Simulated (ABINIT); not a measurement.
# Selenium (P3_121, 3 atoms a cell): one start, several treatments of the self-energy

Aim: compare treatments of exchange, screening and correlation for the gap of Selenium (P3_121, 3 atoms a cell).

Method: PBE and many-body steps on it, plane waves, in ABINIT 10.8.3.

**What was measured.**

- Gap 1.68 eV: quasiparticle gap from dI/dV; STS; 78 K; film (ultrathin trigonal Se film on Te film) (“Selenium / Tellurium Two-Dimensional Structures: from Isovalent Se Dopants in Te to Atomically Thin Se Films”, 2023, arxiv:2307.02723).

- Gap 1.95 ± 0.04 eV: optical gap from Tauc plot, consistent with EQE derivative; UV-vis absorption; film (evaporated film annealed at 200 C for 2 min) (“Ultrathin high band gap solar cells with improved efficiencies from the world’s oldest photovoltaic material”, 2017, pmc:5613033).

Report form: the programs' logs are mostly left out.

**1. Starting point**

Symmetry: P3_121, No. 152, trigonal system. The conventional cell has a = 4.366 Å, b = 4.366 Å, c = 4.954 Å, α = 90.00°, β = 90.00°, γ = 120.00°. Nearest to Se lie 2 Se at 2.37 Å.

As a file:

```cif
data_structure
_symmetry_space_group_name_H-M 'P3_121'
_symmetry_Int_Tables_number 152
_cell_length_a 4.3662
_cell_length_b 4.3662
_cell_length_c 4.9536
_cell_angle_alpha 90.000
_cell_angle_beta 90.000
_cell_angle_gamma 120.000
_cell_volume 81.78
loop_
_atom_site_label
_atom_site_type_symbol
_atom_site_symmetry_multiplicity
_atom_site_Wyckoff_symbol
_atom_site_fract_x
_atom_site_fract_y
_atom_site_fract_z
_atom_site_occupancy
Se1 Se 3 a 0.22540 0.00000 0.33333 1
```

The cell and positions come from the Crystallography Open Database and are kept as given unless a step says otherwise.

**2. Empty states on the mesh, 3×3×2 mesh, 149 bands**

This step: ABINIT 10.8.3; DFT, PBE, plane waves, norm-conserving pseudopotentials.

The sums over transitions need many empty states on a uniform mesh; this step solves for them.

File run.abi:

```
acell 3*1.0 Angstrom
rprim 
  4.366199999998 0.000000000000 0.000000000000
  -2.183099999999 3.781240118002 0.000000000000
  0.000000000000 0.000000000000 4.953600000000
ntypat 1
znucl 34
natom 3
typat 1 1 1
xred 
  0.225400000000 -0.000000000000 0.333333333333
  -0.000000000000 0.225400000000 0.666666666667
  0.774600000000 0.774600000000 0.000000000000
pp_dirpath "pseudos"
pseudos "Se.upf"
ecut 39
ngkpt 3 3 2
nshiftk 1
shiftk 0 0 0
kptopt 1
chksymbreak 0
iscf -2
irdden 1
istwfk *1
nband 149
nbdbuf 12
tolwfr 1e-09
nstep 60
prtvol 0
indata_prefix "in"
outdata_prefix "out"
tmpdata_prefix "tmp"
```

The run is started by

```
$ OMP_NUM_THREADS=1 mpirun -n 4 abinit run.abi > log
```

Wall time 63 s (4 MPI ranks of Intel Xeon 6975P-C (Granite Rapids), shared host); peak memory 0.42 GiB; 4.2 min of CPU time.

This step gave:

| Property | Result |
| --- | --- |
| gap | 1.235 eV |
| k of the valence top | 0.3333, 0.3333, 0.5 |
| k of the conduction bottom | 0.3333, 0.3333, 0.5 |
| least direct gap | 1.235 eV |
| k points computed | 6 |
| lowest point of the top converged band, above the valence top | 64.2006 eV |

On this mesh the gap is 1.235 eV.

The density comes from a self-consistent run that is not shown.

**3. Screening, 3×3×2 mesh, 137 bands, screening to 152.4 eV**

The RPA dielectric matrix is built and inverted for each q.

This step: RPA screening on PBE, plane waves, norm-conserving pseudopotentials.

Changes to run.abi since step 2:

```diff
@@ -21,10 +21,11 @@
 chksymbreak 0
-iscf -2
-irdden 1
 istwfk *1
-nband 149
-nbdbuf 12
-tolwfr 1e-09
-nstep 60
-prtvol 0
+occopt 1
+irdwfk 1
+optdriver 3
+nband 137
+ecuteps 5.6
+inclvkb 2
+awtr 1
+symchi 1
 indata_prefix "in"
```

It took 68 s on 4 MPI ranks; peak memory 1.4 GiB.

This step gave:

- ε∞ with local fields, on this mesh, along the program's q direction: 16.16
- the same without local fields: 18.37
- plasma frequency: 28.45 eV
- plane waves in the screening matrix: 363

Local fields lower ε∞ by 12 %. On a Γ-centred mesh this coarse the value itself is usually too large, while a short band sum pulls it down.

**4. G0W0, Godby-Needs plasmon pole**

The self-energy is evaluated for the states that the input lists, and the levels follow from it, in one-shot runs by the linearised quasiparticle equation.

This step: G0W0 on PBE, plane waves, norm-conserving pseudopotentials.

Changes to run.abi since step 3:

```diff
@@ -24,8 +24,17 @@
 irdwfk 1
-optdriver 3
+optdriver 4
 nband 137
+gwcalctyp 0
+ecutsigx 39
+symsigma 1
+nkptgw 2
+kptgw 
+  0.3333333333 0.3333333333 0.5000000000
+  0.0000000000 0.0000000000 0.0000000000
+bdgw 
+  23 27
+  22 26
 ecuteps 5.6
-inclvkb 2
-awtr 1
-symchi 1
+irdscr 1
+ppmodel 1
 indata_prefix "in"
```

It took 19 s on 4 MPI ranks; peak memory 1.2 GiB.

Numbers from this step:

| Quantity | Value |
| --- | --- |
| G0W0 gap on the points computed | 1.999 eV |
| starting gap on the mesh | 1.235 eV |
| k of the valence top | 0.3333, 0.3333, 0.5 |
| k of the conduction bottom | 0.3333, 0.3333, 0.5 |
| Z at the valence top | 0.778 |
| Z at the conduction bottom | 0.783 |
| least direct G0W0 gap on the computed points | 1.999 eV |

The gap on the mesh goes from 1.23 eV to 2.00 eV, a correction of +0.76 eV.

**5. G0W0, Hybertsen-Louie plasmon pole**

Changes to run.abi since step 4:

```diff
@@ -38,3 +38,3 @@
 irdscr 1
-ppmodel 1
+ppmodel 2
 indata_prefix "in"
```

Wall time 19 s (4 MPI ranks); peak memory 1.2 GiB; 71 s of CPU time.

Numbers from this step:

```yaml
g0w0_gap_on_the_points_computed: 2.081 eV
starting_gap_on_the_mesh: 1.235 eV
k_of_the_valence_top: 0.3333, 0.3333, 0.5
k_of_the_conduction_bottom: 0.3333, 0.3333, 0.5
z_at_the_valence_top: 0.852
z_at_the_conduction_bottom: 0.853
least_direct_g0w0_gap_on_the_computed_points: 2.081 eV
```

Against G0W0 in ABINIT (3×3×2 mesh, 137 bands, screening to 152.4 eV, Godby-Needs plasmon pole), the gap moves by +0.082 eV.

**6. G0W0, von der Linden-Horsch plasmon pole**

Changes to run.abi since step 5:

```diff
@@ -38,3 +38,3 @@
 irdscr 1
-ppmodel 2
+ppmodel 3
 indata_prefix "in"
```

The job ended after 12 s (4 MPI ranks; peak memory 1.1 GiB).

This step gave:

- G0W0 gap on the points computed: 2.110 eV
- starting gap on the mesh: 1.235 eV
- k of the valence top: 0.3333, 0.3333, 0.5
- k of the conduction bottom: 0.3333, 0.3333, 0.5
- least direct G0W0 gap on the computed points: 2.110 eV

Against G0W0 in ABINIT (3×3×2 mesh, 137 bands, screening to 152.4 eV, Godby-Needs plasmon pole), the gap moves by +0.111 eV.

**7. G0W0, Engel-Farid plasmon pole**

Changes to run.abi since step 6:

```diff
@@ -38,3 +38,3 @@
 irdscr 1
-ppmodel 3
+ppmodel 4
 indata_prefix "in"
```

Elapsed: 12 s, on 4 MPI ranks; peak memory 1.1 GiB.

This step gave:

| Item | Value |
| --- | --- |
| G0W0 gap on the points computed | 2.014 eV |
| starting gap on the mesh | 1.235 eV |
| k of the valence top | 0.3333, 0.3333, 0.5 |
| k of the conduction bottom | 0.3333, 0.3333, 0.5 |
| least direct G0W0 gap on the computed points | 2.014 eV |

Against G0W0 in ABINIT (3×3×2 mesh, 137 bands, screening to 152.4 eV, Godby-Needs plasmon pole), the gap moves by +0.015 eV.

**8. One-shot Hartree-Fock**

This step: one-shot Hartree-Fock on PBE, plane waves, norm-conserving pseudopotentials.

Changes to run.abi since step 7:

```diff
@@ -25,4 +25,4 @@
 optdriver 4
-nband 137
-gwcalctyp 0
+nband 28
+gwcalctyp 5
 ecutsigx 39
@@ -36,5 +36,4 @@
   22 26
-ecuteps 5.6
-irdscr 1
-ppmodel 4
+ixc_sigma 40
+fftgw 31
 indata_prefix "in"
```

The job ended after 3.4 s (4 MPI ranks; peak memory 0.71 GiB; 11 s of CPU time).

This step gave:

| Item | Value |
| --- | --- |
| quasiparticle gap on the points computed | 7.497 eV |
| starting gap on the mesh | 1.235 eV |
| k of the valence top | 0.3333, 0.3333, 0.5 |
| k of the conduction bottom | 0.3333, 0.3333, 0.5 |
| least direct quasiparticle gap on the computed points | 7.497 eV |

Against G0W0 in ABINIT (3×3×2 mesh, 137 bands, screening to 152.4 eV, Godby-Needs plasmon pole), the gap moves by +5.498 eV.

**9. Screening, 3×3×2 mesh, 137 bands, screening to 152.4 eV**

This step: RPA screening on PBE, plane waves, norm-conserving pseudopotentials.

Changes to run.abi since step 8:

```diff
@@ -24,16 +24,11 @@
 irdwfk 1
-optdriver 4
-nband 28
-gwcalctyp 5
-ecutsigx 39
-symsigma 1
-nkptgw 2
-kptgw 
-  0.3333333333 0.3333333333 0.5000000000
-  0.0000000000 0.0000000000 0.0000000000
-bdgw 
-  23 27
-  22 26
-ixc_sigma 40
-fftgw 31
+optdriver 3
+nband 137
+ecuteps 5.6
+inclvkb 2
+awtr 1
+symchi 1
+gwcalctyp 1
+nfreqre 0
+nfreqim 16
 indata_prefix "in"
```

Wall time 3.8 min (4 MPI ranks); peak memory 1.5 GiB.

This step gave:

```
ε∞ with local fields, on this mesh, along the program's q direction : 16.16
the same without local fields                                       : 18.37
plasma frequency                                                    : 28.45 eV
plane waves in the screening matrix                                 : 363
```

**10. G0W0, analytic continuation**

This step: G0W0 on PBE, plane waves, norm-conserving pseudopotentials.

Changes to run.abi since step 9:

```diff
@@ -24,11 +24,18 @@
 irdwfk 1
-optdriver 3
+optdriver 4
 nband 137
+gwcalctyp 1
+ecutsigx 39
+symsigma 1
+nkptgw 2
+kptgw 
+  0.3333333333 0.3333333333 0.5000000000
+  0.0000000000 0.0000000000 0.0000000000
+bdgw 
+  23 27
+  22 26
 ecuteps 5.6
-inclvkb 2
-awtr 1
-symchi 1
-gwcalctyp 1
-nfreqre 0
-nfreqim 16
+irdscr 1
+nomegasi 12
+omegasimax 25 eV
 indata_prefix "in"
```

Wall time 17 s (4 MPI ranks); peak memory 1.6 GiB.

This step gave:

* G0W0 gap on the points computed: 1.729 eV
* starting gap on the mesh: 1.235 eV
* k of the valence top: 0.3333, 0.3333, 0.5
* k of the conduction bottom: 0.3333, 0.3333, 0.5
* least direct G0W0 gap on the computed points: 1.729 eV

Against G0W0 in ABINIT (3×3×2 mesh, 137 bands, screening to 152.4 eV, Godby-Needs plasmon pole), the gap moves by −0.270 eV.

**11. The runs together**

Times are wall times on 4 MPI ranks of Intel Xeon 6975P-C (Granite Rapids), shared host. The host was busy with other work, so they are no guide to cost. A run's time includes the screening step that it read.

| run | mesh | bands | screening cutoff (eV) | DFT gap (eV) | gap on the mesh (eV) | direct (eV) | ε∞ used | time |
| --- | --- | --- | --- | --- | --- | --- | --- | --- |
| G0W0, Godby-Needs plasmon pole | 3×3×2 | 137 | 152.4 | 1.235 | 1.999 | 1.999 | 16.16 | 87 s |
| G0W0, Hybertsen-Louie plasmon pole | 3×3×2 | 137 | 152.4 | 1.235 | 2.081 | 2.081 | 16.16 | 87 s |
| G0W0, von der Linden-Horsch plasmon pole | 3×3×2 | 137 | 152.4 | 1.235 | 2.110 | 2.110 | 16.16 | 80 s |
| G0W0, Engel-Farid plasmon pole | 3×3×2 | 137 | 152.4 | 1.235 | 2.014 | 2.014 | 16.16 | 80 s |
| one-shot Hartree-Fock | 3×3×2 | - | - | 1.235 | 7.497 | 7.497 | - | 3.4 s |
| G0W0, analytic continuation | 3×3×2 | 137 | 152.4 | 1.235 | 1.729 | 1.729 | 16.16 | 4.1 min |

**12. Summary of results**

```json
{"G0W0, Godby-Needs plasmon pole": "1.999 eV", "G0W0, Hybertsen-Louie plasmon pole": "2.081 eV", "G0W0, von der Linden-Horsch plasmon pole": "2.110 eV", "G0W0, Engel-Farid plasmon pole": "2.014 eV", "one-shot Hartree-Fock": "7.497 eV", "G0W0, analytic continuation": "1.729 eV", "known limits": "not at the basis limit; exchange with frozen shells missing; no spin-orbit coupling; coarse k mesh"}
```

What this shows: G0W0, Hybertsen-Louie plasmon pole: +0.082 eV against G0W0, Godby-Needs plasmon pole. G0W0, von der Linden-Horsch plasmon pole: +0.111 eV against G0W0, Godby-Needs plasmon pole. G0W0, Engel-Farid plasmon pole: +0.015 eV against G0W0, Godby-Needs plasmon pole. One-shot Hartree-Fock: +5.498 eV against G0W0, Godby-Needs plasmon pole. G0W0, analytic continuation: −0.270 eV against G0W0, Godby-Needs plasmon pole. Bare exchange alone opens the gap to 7.50 eV; against G0W0, correlation takes back 5.50 eV. Against experiment, by G0W0, Godby-Needs plasmon pole: the gap of 2.00 eV lies +0.32 eV from the measured 1.68 eV (electronic, 78 K, 2023); the gap of 2.00 eV lies +0.05 eV from the measured 1.95 ± 0.04 eV (optical, 2017). An exciton line or allowed optical edge lies below the quasiparticle gap by the binding energy; a forbidden edge can push the onset above it. These are gaps on the mesh, at modest bands and cutoff. The calculation has static nuclei and no excitons; a measured gap holds zero-point and thermal motion, which mostly lowers it. Bands and cutoff are finite, so the gap is not at the basis limit. The miss can reach some tenths of an eV and take either sign; the mesh is an error of its own. In the G0W0 runs levels were corrected at 2 k points alone, so a gap called «on the mesh» is the least over those, and an edge elsewhere would be missed. The 3×3×2 mesh is coarse for this cell, which bears on the long-range parts of exchange and screening. The norm-conserving file of at least one element keeps a d shell over frozen s and p shells of the same row. Exchange with those shells is missing from the self-energy, an error of 0.3 to 0.9 eV in cases checked, whose sign depends on which edge lies on those atoms. The many-body steps are scalar-relativistic: spin-orbit coupling is not in them.

[Paths, hosts, dates, memory and timing lines, banners, echoed tables and standing remarks are left out of the program output.]

[Logs are printed without paths, hosts, clocks, repeated set-up lines and the standing remarks that a program may print on its own settings, such as how far it seeks lower states.]

[Runs of the session that timed out or met a known fault of the program may be left out.]

[Hosts, paths, dates, database ids (printed as entryN), source tags and the programs' standing remarks are cut or masked in the printed files.]

[G0W0 gaps are taken among the corrected bands and points alone; a level outside them can change the order at an edge.]

[Where the unnamed code stands beside ABINIT at settings called matched, ABINIT's density can come from a denser mesh and the files from another edition; pairs whose starting gaps differed by over 0.03 eV were left out, so agreement reads better than it is.]
